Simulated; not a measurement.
# Polarisability and absorbance of two-dimensional FeH2S2 (model structure), part 2 of 2

Wanted: the polarisability per area and the absorbance of a FeH2S2 (model structure) sheet. The structure is a model built here, which may or may not match a known phase.

DFT, PBE+U, plane-wave PAW, default files, scalar-relativistic, independent-particle optical response without local fields.

So far: Starting point; Relaxation.

**3. Ground state and bands**

First the ground state: is it a metal or has it a gap?

This step: DFT, PBE+U, plane-wave PAW, default files, scalar-relativistic, ground state.

The cell differs from the one that the last finished run ended in (c 33.407 → 20.100 Å).

Contents of input.yaml:

```yaml
crystal:
  lattice:
    - [3.873142168, -0.1319008188, 0.0]
    - [1.8328857674, 3.4145508993, 0.0]
    - [0.0, 0.0, 20.1]
  atoms:
    - { symbol: Fe, position: [0.3588043427, 0.2921961693, 0.5], spin: 3.0 }
    - { symbol: S, position: [0.0183689755, -0.0480566799, 0.5604805837] }
    - { symbol: S, position: [0.6990571919, 0.6326315365, 0.4395194163] }
    - { symbol: H, position: [0.0536557729, 0.987595515, 0.6267688355] }
    - { symbol: H, position: [0.663404997, 0.5973447391, 0.3732311645] }
magnetization:
  spin_polarized: true
kpoints:
  mp_grid: { grid: [8, 8, 1] }
  band_path:
    path:
      - [0.0, 0.0, 0.0]
      - [0.34657402, -0.34657402, 0.0]
      - [0.65342598, 0.34657402, 0.0]
      - [0.5, 0.5, 0.0]
      - [0.0, 0.0, 0.0]
    npoints: 15
scf:
  occupations: { method: fermi_dirac, width: 0.05 }
  n_extra_bands: 11
hamiltonian:
  xc: pbe
  pseudopotentials: { kind: paw }
  hubbard: [{ species: Fe, l: d, u_eff: 5.3 }]
output:
  forces: true
  stress: true
  populations: true
  write_bands: true
```

Run with:

```bash
$ dft run input.yaml --threads 4 --pin off --max-ram 8192MiB --backend cpu --events-out ev --progress --plain --runs-dir out
```

Numbers of over 12 decimals in the logs are rounded to 6 here.

What it wrote:

```text
[...]
Crystal: 5 atoms, lattice volume = 270.683 Å³
Basis set: ecut = 420 eV, 5323 PW (Γ), exchange–correlation on 54×54×270 points (8 copies of the dense FFT grid, shifted against one another)
Bands: 26, of which v1, the nominal top of the filled ones, is band 15 counted from 1 (14 counted from 0)
Symmetry: 2 space group operations
[...]
k-points: 21 of 64 (time reversal used)
[...]
Starting moments: Σ|m| = 3 μB on 1 of 5 sites
[...]
SCF iter   1: F=—  HF=-6313.774052 eV  |F-HF|=—  |Δ(HF+E_count)|=         —  Δρ=2.64e-2 (↑2.64e-2 ↓2.45e-2)  dr2=1.87e0  dr2_m=1.18e0  M=4.000 μB ∫|m|=4.007 μB  β_m=1.00  ethr=3.10e-3  ⟨swp⟩=9.1  Hψ=6867  notcnv=0  defer=4
[...]
SCF iter  34: F=-6315.458343 eV  HF=-6315.458343 eV  |F-HF|=2.58e-9  |Δ(HF+E_count)|=   3.98e-7  Δρ=2.79e-6 (↑9.96e-7 ↓2.79e-6)  dr2=1.70e-8  dr2_m=5.03e-9  M=4.000 μB ∫|m|=4.018 μB  ethr=3.33e-10  ⟨swp⟩=12.6  Hψ=5803  notcnv=0
SCF 1 converged in 34 iterations: F = -6315.458343 eV  dr2 = 1.70e-8
[...]
Symmetry: 1 space group operations
k-points: 34 of 64 (time reversal used)
[...]
SCF iter   4: F=-6315.458343 eV  HF=-6315.458343 eV  |F-HF|=1.01e-8  |Δ(HF+E_count)|=   1.13e-6  Δρ=2.14e-6 (↑1.47e-6 ↓2.14e-6)  dr2=3.11e-8  dr2_m=2.24e-9  M=4.000 μB ∫|m|=4.018 μB  ethr=3.33e-10  ⟨swp⟩=2.0  Hψ=4575  notcnv=0
SCF 2 converged in 4 iterations: F = -6315.458343 eV  dr2 = 3.11e-8
an SCF along what the orbitals of the run's state read of its open shells (or to have them read: on a GPU, or by another smearing), with 1 of the crystal's symmetry operations given up (34 k-points in place of 21), reached no lower state that the run goes on to. This is no proof of a minimum
NSCF: frozen V_eff on 61 k-points
SCF converged after 34 iterations
Magnetization: 4.0000 μB (17.0000 up, 13.0000 down)
Absolute magnetization: 4.0185 μB (∫|ρ↑−ρ↓|, with the PAW one-centre terms)
[...]
Per-site moments (μB) at R_I (Å): [(3.611380, 1.051466), (0.017757, 0.557988), (0.017757, 0.557988), (0.00351219, 0.557988), (0.00351219, 0.557988)]
Free energy (F): -6315.458343 eV
[...]
Internal energy: -6315.458343 eV  (E = F + TS)
E sigma→0 (E₀):  -6315.458343 eV
Fermi energy:    -0.581274 eV
[...]
--- Forces (eV/Å), atoms counted from 1 ---
  atom   1  Fe    -0.00027119     0.00047139     0.00000000
  atom   2  S     -0.00059099    -0.00047271     0.00060489
  atom   3  S      0.00070572     0.00027328    -0.00060489
  atom   4  H      0.00091094     0.00034317    -0.00024255
  atom   5  H     -0.00075457    -0.00061499     0.00024255
  max |Σ_I F_I| component: 1.55e-7 eV/Å
--- Stress (GPa, compression-positive) ---
       -0.007938      -0.007676       0.001545
       -0.007676       0.000988       0.000889
        0.001539       0.000885      -0.000034
  P = ⅓ Tr σ = -0.0023 GPa (-0.023 kbar)
--- Band table (eV; the first three rows and the last of 42) ---
  k-point 0 ↑: bands = [... 11 lower, -6.0871, -6.0663, -2.6956, -2.5196, -2.1282, -2.0507, 0.9612, 1.7985, ... 7 higher]
  k-point 1 ↑: bands = [... 11 lower, -6.0978, -5.9410, -3.3856, -2.8247, -2.3434, -1.9961, 1.2978, 1.9419, ... 7 higher]
  k-point 2 ↑: bands = [... 11 lower, -6.1657, -5.6823, -4.4810, -3.3127, -3.0736, -1.8894, 1.8556, 2.3260, ... 7 higher]
  k-point 20 ↓: bands = [... 11 lower, -4.1252, -3.1619, 0.9738, 1.3755, 1.3782, 2.5955, 2.6971, 3.0296, ... 7 higher]
Occupation matrices written to <dir>
--- Löwdin populations: 5 sites ---
  site symbol       q [e]    m [muB]
     0     Fe     14.8788     3.7231
     1      S      6.5606     0.1233
     2      S      6.5606     0.1233
     3      H      0.8538     0.0047
     4      H      0.8538     0.0047
  spilling = 0.009746 (of n_electrons = 30.000000)
```

Run time: 32 s. Hardware: 4 threads of Intel Xeon Platinum 8375C at 2.90GHz (Ice Lake), shared host; peak memory 1.3 GiB; 2 min of CPU time.

This step gave:

* free energy: -6315.4583 eV
* Fermi energy: -0.5813 eV
* gap by band count: 2.439 eV
* magnetization: 4.000 μB
* absolute magnetization: 4.018 μB
* site moments: 3.611, 0.01776, 0.01776, 0.003512, 0.003512 μB
* electrons: 30
* symmetry operations: 2
* gap on the k-mesh: 2.439 eV
* gap on the path: 2.461 eV

There is a gap, 2.46 eV on the path, so no carriers' term is needed.

Both spins together. The electronic bands at the labelled points (eV, zero at the Fermi level; v1 is the highest filled band, c1 the lowest empty one):

| point | v4 | v3 | v2 | v1 | c1 | c2 | c3 | c4 |
| --- | --- | --- | --- | --- | --- | --- | --- | --- |
| Γ | -1.94 | -1.79 | -1.55 | -1.47 | 1.49 | 1.54 | 1.79 | 1.90 |
| 0.53 of the way | -3.09 | -2.45 | -2.14 | -1.86 | 1.54 | 1.76 | 1.85 | 2.77 |
| X | -3.27 | -3.05 | -2.67 | -2.50 | 1.50 | 1.84 | 2.13 | 2.93 |
| 0.47 of the way | -3.31 | -3.15 | -2.56 | -1.25 | 1.21 | 1.78 | 2.19 | 2.86 |
| A1 | -3.27 | -3.05 | -2.67 | -2.50 | 1.50 | 1.84 | 2.13 | 2.93 |
| 0.47 of the way | -3.38 | -2.87 | -2.79 | -1.89 | 1.54 | 1.90 | 2.11 | 2.92 |
| Y | -3.55 | -3.54 | -2.58 | -1.38 | 1.55 | 1.96 | 1.96 | 2.53 |
| 0.53 of the way | -2.92 | -2.66 | -2.28 | -1.37 | 1.33 | 1.92 | 1.92 | 2.52 |
| Γ | -1.94 | -1.79 | -1.55 | -1.47 | 1.49 | 1.54 | 1.79 | 1.90 |

**4. Spectrum**

The spectrum is a sum over vertical transitions between filled and empty bands at the fixed density, so many empty bands are needed.

This step: DFT, PBE+U, plane-wave PAW, default files, scalar-relativistic, independent-particle optical response without local fields.

input.yaml, the sections that differ from step 3:

```yaml
kpoints:
  mp_grid: { grid: [8, 8, 1] }
scf:
  occupations: { method: gaussian, width: 0.02 }
output:
  optics:
    e_range: [0, 20]
    de: 0.05
    sigma: 0.1
    nscf_kmesh: { grid: [12, 12, 1] }
    bands: { spectra_wanted_up_to: 20 }
# crystal, magnetization, hamiltonian: as in step 3
```

What it wrote:

```text
[...]
Crystal: 5 atoms, lattice volume = 270.683 Å³
Basis set: ecut = 420 eV, 5323 PW (Γ)
Bands: 22, of which v1, the nominal top of the filled ones, is band 15 counted from 1 (14 counted from 0)
Symmetry: 2 space group operations
[...]
k-points: 21 of 64 (time reversal used)
[...]
Starting moments: Σ|m| = 3 μB on 1 of 5 sites
[...]
SCF iter   1: F=—  HF=-6313.753139 eV  |F-HF|=—  |Δ(HF+E_count)|=         —  Δρ=2.64e-2 (↑2.64e-2 ↓2.48e-2)  dr2=1.87e0  dr2_m=1.20e0  M=4.000 μB ∫|m|=4.008 μB  β_m=1.00  ethr=3.10e-3  ⟨swp⟩=9.7  Hψ=5834  notcnv=0
[...]
SCF iter  47: F=-6315.458480 eV  HF=-6315.458480 eV  |F-HF|=1.64e-11  |Δ(HF+E_count)|=  2.73e-11  Δρ=1.31e-8 (↑3.57e-9 ↓1.31e-8)  dr2=5.66e-13  dr2_m=1.05e-13  M=4.000 μB ∫|m|=4.018 μB  ethr=1.00e-12  ⟨swp⟩=3.1  Hψ=2319  notcnv=0
SCF 1 converged in 47 iterations: F = -6315.458480 eV  dr2 = 5.66e-13
[...]
Symmetry: 1 space group operations
k-points: 34 of 64 (time reversal used)
[...]
SCF iter   4: F=-6315.458480 eV  HF=-6315.458480 eV  |F-HF|=9.35e-9  |Δ(HF+E_count)|=   1.31e-6  Δρ=1.45e-6 (↑7.15e-7 ↓1.45e-6)  dr2=1.95e-8  dr2_m=7.94e-10  M=4.000 μB ∫|m|=4.018 μB  ethr=3.33e-10  ⟨swp⟩=1.4  Hψ=3331  notcnv=0
SCF 2 converged in 4 iterations: F = -6315.458480 eV  dr2 = 1.95e-8
[...]
output.optics: what the bands over the 104 summed would add to eps1, eps2 and the energy-loss function is held between a lower and an upper bound (6 Lanczos steps). eps1, eps2 and their loss function (loss_summed_bands) are given on every row as the summed bands alone make them. Along an axis, on a row where the two bounds hold the loss function to about 1 % of the greater of itself and 0.5 % of |1/eps|, its cell (loss_completed) is given, with the completed eps1 and eps2 that it is formed of (a cell that is left empty reads nan in the table and null in the record). The two bounds hold it so along every axis on all 401 rows up to 20.000 eV. [rest of the remark cut]
SCF converged after 47 iterations
Magnetization: 4.0000 μB (17.0000 up, 13.0000 down)
Absolute magnetization: 4.0185 μB (∫|ρ↑−ρ↓|, with the PAW one-centre terms)
[...]
Per-site moments (μB) at R_I (Å): [(3.611390, 1.051466), (0.017756, 0.557988), (0.017756, 0.557988), (0.00351168, 0.557988), (0.00351168, 0.557988)]
Free energy (F): -6315.458480 eV
[...]
Internal energy: -6315.458480 eV  (E = F + TS)
E sigma→0 (E₀):  -6315.458480 eV
Fermi energy:    -0.599035 eV
[...]
--- Band table (eV; the first three rows and the last of 42) ---
  k-point 0 ↑: bands = [... 11 lower, -6.0871, -6.0663, -2.6956, -2.5196, -2.1282, -2.0508, 0.9617, 1.7989, ... 3 higher]
  k-point 1 ↑: bands = [... 11 lower, -6.0978, -5.9411, -3.3856, -2.8247, -2.3434, -1.9961, 1.2983, 1.9426, ... 3 higher]
  k-point 2 ↑: bands = [... 11 lower, -6.1656, -5.6824, -4.4810, -3.3128, -3.0736, -1.8894, 1.8561, 2.3267, ... 3 higher]
  k-point 20 ↓: bands = [... 11 lower, -4.1252, -3.1619, 0.9738, 1.3755, 1.3780, 2.5955, 2.6971, 3.0300, ... 3 higher]
Occupation matrices written to <dir>
```

Elapsed: 1.9 min, on 4 threads; peak memory 2.8 GiB; 7.6 min of CPU time.

This step gave:

* magnetization: 4 μB
* static polarisability along x: 1.825 Å
* onset (0.5 % absorbance, or the direct gap if higher): 3.335 eV
* strongest absorbance peak: 6.886 eV
* peak absorbance: 12.70 %
* least direct gap on the mesh: 3.012 eV
* bands summed: 104
* spectra valid up to: 26.70 eV
* program's estimate of the k-sum error in Im epsilon: 0.07 %
* electrons in the f-sum: 17.58

The absorbance of the free sheet has structure finer than the step of the table below, so its rows give means over 0.5 eV, whole bins alone (the curve runs from 0 to 20 eV). Peaks (eV: height): E ∥ x 4.40: 7.80, 6.90: 12.7, 8.20: 11.8; E ∥ y 4.85: 6.45, 6.90: 12.3, 7.45: 13.4, 10.20: 9.48.

The absorbance of the free sheet by photon energy; means over each step:

| photon energy (eV) | E ∥ x (%) | E ∥ y (%) |
| --- | --- | --- |
| 2.5 | 0 | 0 |
| 3.0 | 0.0908 | 0.113 |
| 3.5 | 1.86 | 2.06 |
| 4.0 | 5.09 | 4.24 |
| 4.5 | 6.54 | 5.44 |
| 5.0 | 6.11 | 5.52 |
| 5.5 | 5.73 | 5.89 |
| 6.0 | 8.30 | 9.05 |
| 6.5 | 10.8 | 11.5 |
| 7.0 | 11.6 | 11.6 |
| 7.5 | 10.4 | 11.5 |
| 8.0 | 10.4 | 10.7 |
| 8.5 | 9.92 | 10.2 |
| 9.0 | 9.55 | 9.40 |
| 9.5 | 9.37 | 8.37 |
| 10.0 | 9.45 | 9.14 |
| 10.5 | 8.87 | 9.08 |
| 11.0 | 7.17 | 7.67 |
| 11.5 | 6.25 | 7.32 |
| 12.0 | 6.77 | 6.72 |
| 12.5 | 6.60 | 6.59 |
| 13.0 | 6.56 | 6.37 |
| 13.5 | 7.16 | 6.93 |
| 14.0 | 5.83 | 5.70 |
| 14.5 | 4.98 | 4.79 |
| 15.0 | 4.00 | 4.00 |
| 15.5 | 3.73 | 3.84 |
| 16.0 | 3.50 | 3.45 |
| 16.5 | 3.28 | 3.39 |
| 17.0 | 3.28 | 3.11 |
| 17.5 | 2.91 | 2.82 |
| 18.0 | 2.59 | 2.54 |
| 18.5 | 2.23 | 2.14 |
| 19.0 | 2.07 | 2.01 |
| 19.5 | 1.78 | 1.73 |

The Im polarisability per area has structure finer than the step of the table below, so its rows give means over 0.5 eV, whole bins alone (the curve runs from 0 to 20 eV). Peaks (eV: height): E ∥ x 4.40: 3.03, 4.90: 2.43, 6.90: 3.32, 8.20: 2.57; E ∥ y 4.85: 2.24, 6.50: 3.25, 7.45: 3.27.

Im polarisability per area against photon energy; means over each step:

| photon energy (eV) | E ∥ x (Å) | E ∥ y (Å) |
| --- | --- | --- |
| 2.5 | 0 | 0 |
| 3.0 | 0.0454 | 0.0564 |
| 3.5 | 0.835 | 0.931 |
| 4.0 | 2.11 | 1.74 |
| 4.5 | 2.46 | 2.01 |
| 5.0 | 2.06 | 1.85 |
| 5.5 | 1.74 | 1.79 |
| 6.0 | 2.38 | 2.61 |
| 6.5 | 2.93 | 3.14 |
| 7.0 | 2.95 | 2.98 |
| 7.5 | 2.44 | 2.73 |
| 8.0 | 2.29 | 2.36 |
| 8.5 | 2.04 | 2.10 |
| 9.0 | 1.85 | 1.82 |
| 9.5 | 1.72 | 1.52 |
| 10.0 | 1.64 | 1.58 |
| 10.5 | 1.46 | 1.50 |
| 11.0 | 1.11 | 1.19 |
| 11.5 | 0.911 | 1.08 |
| 12.0 | 0.952 | 0.945 |
| 12.5 | 0.890 | 0.889 |
| 13.0 | 0.849 | 0.823 |
| 13.5 | 0.900 | 0.868 |
| 14.0 | 0.697 | 0.680 |
| 14.5 | 0.570 | 0.547 |
| 15.0 | 0.437 | 0.437 |
| 15.5 | 0.393 | 0.405 |
| 16.0 | 0.356 | 0.351 |
| 16.5 | 0.323 | 0.334 |
| 17.0 | 0.314 | 0.298 |
| 17.5 | 0.269 | 0.260 |
| 18.0 | 0.233 | 0.227 |
| 18.5 | 0.193 | 0.186 |
| 19.0 | 0.175 | 0.170 |
| 19.5 | 0.146 | 0.141 |

Re polarisability per area against photon energy:

| photon energy (eV) | E ∥ x (Å) | E ∥ y (Å) |
| --- | --- | --- |
| 0 | 1.82 | 1.80 |
| 1 | 1.88 | 1.85 |
| 2 | 2.08 | 2.04 |
| 3 | 2.74 | 2.69 |
| 4 | 2.94 | 2.70 |
| 5 | 1.20 | 1.42 |
| 6 | 2.36 | 2.09 |
| 7 | 0.144 | 0.304 |
| 8 | 0.185 | -0.0478 |
| 9 | -0.558 | -0.648 |
| 10 | -0.574 | -0.441 |
| 11 | -0.909 | -0.891 |
| 12 | -0.578 | -0.668 |
| 13 | -0.616 | -0.637 |
| 14 | -0.740 | -0.718 |
| 15 | -0.692 | -0.674 |
| 16 | -0.552 | -0.545 |
| 17 | -0.536 | -0.567 |
| 18 | -0.498 | -0.495 |
| 19 | -0.435 | -0.424 |
| 20 | -0.368 | -0.359 |

**5. Outcome**

```yaml
gap_on_the_path: 2.46 eV
static_polarisability_along_x: 1.82 Å
onset_0p5_absorbance_or_the_direct_gap_if_higher: 3.33 eV
strongest_absorbance_peak: 6.89 eV
peak_absorbance: 12.7 %
```

**Reading.** At this level (PBE+U, independent particles) the FeH2S2 sheet has a static in-plane polarisability of 1.82 Å and absorbs 0.0 % of green light at normal incidence (E ∥ x). In the base run the highest peak of the absorbance is 12.7 % of normally incident light, at 6.89 eV (E ∥ x, up to 20 eV). Excitons and phonon-assisted transitions are missing, and so are local fields. In the base run ε includes the program's bounded estimate of what the bands above those summed add. The magnetic state comes from one start and need not be the lowest. In the base run the cell is 20.1 Å high, and the in-plane polarisability is (ε − 1) times that height over 4π; a run in another cell uses its own height.

[Logs are printed without paths, hosts, clocks, repeated set-up lines and the standing remarks that a program may print on its own settings, such as how far it seeks lower states.]

[Hosts, paths, dates, database ids (printed as entryN), source tags and the programs' standing remarks are cut or masked in the printed files.]
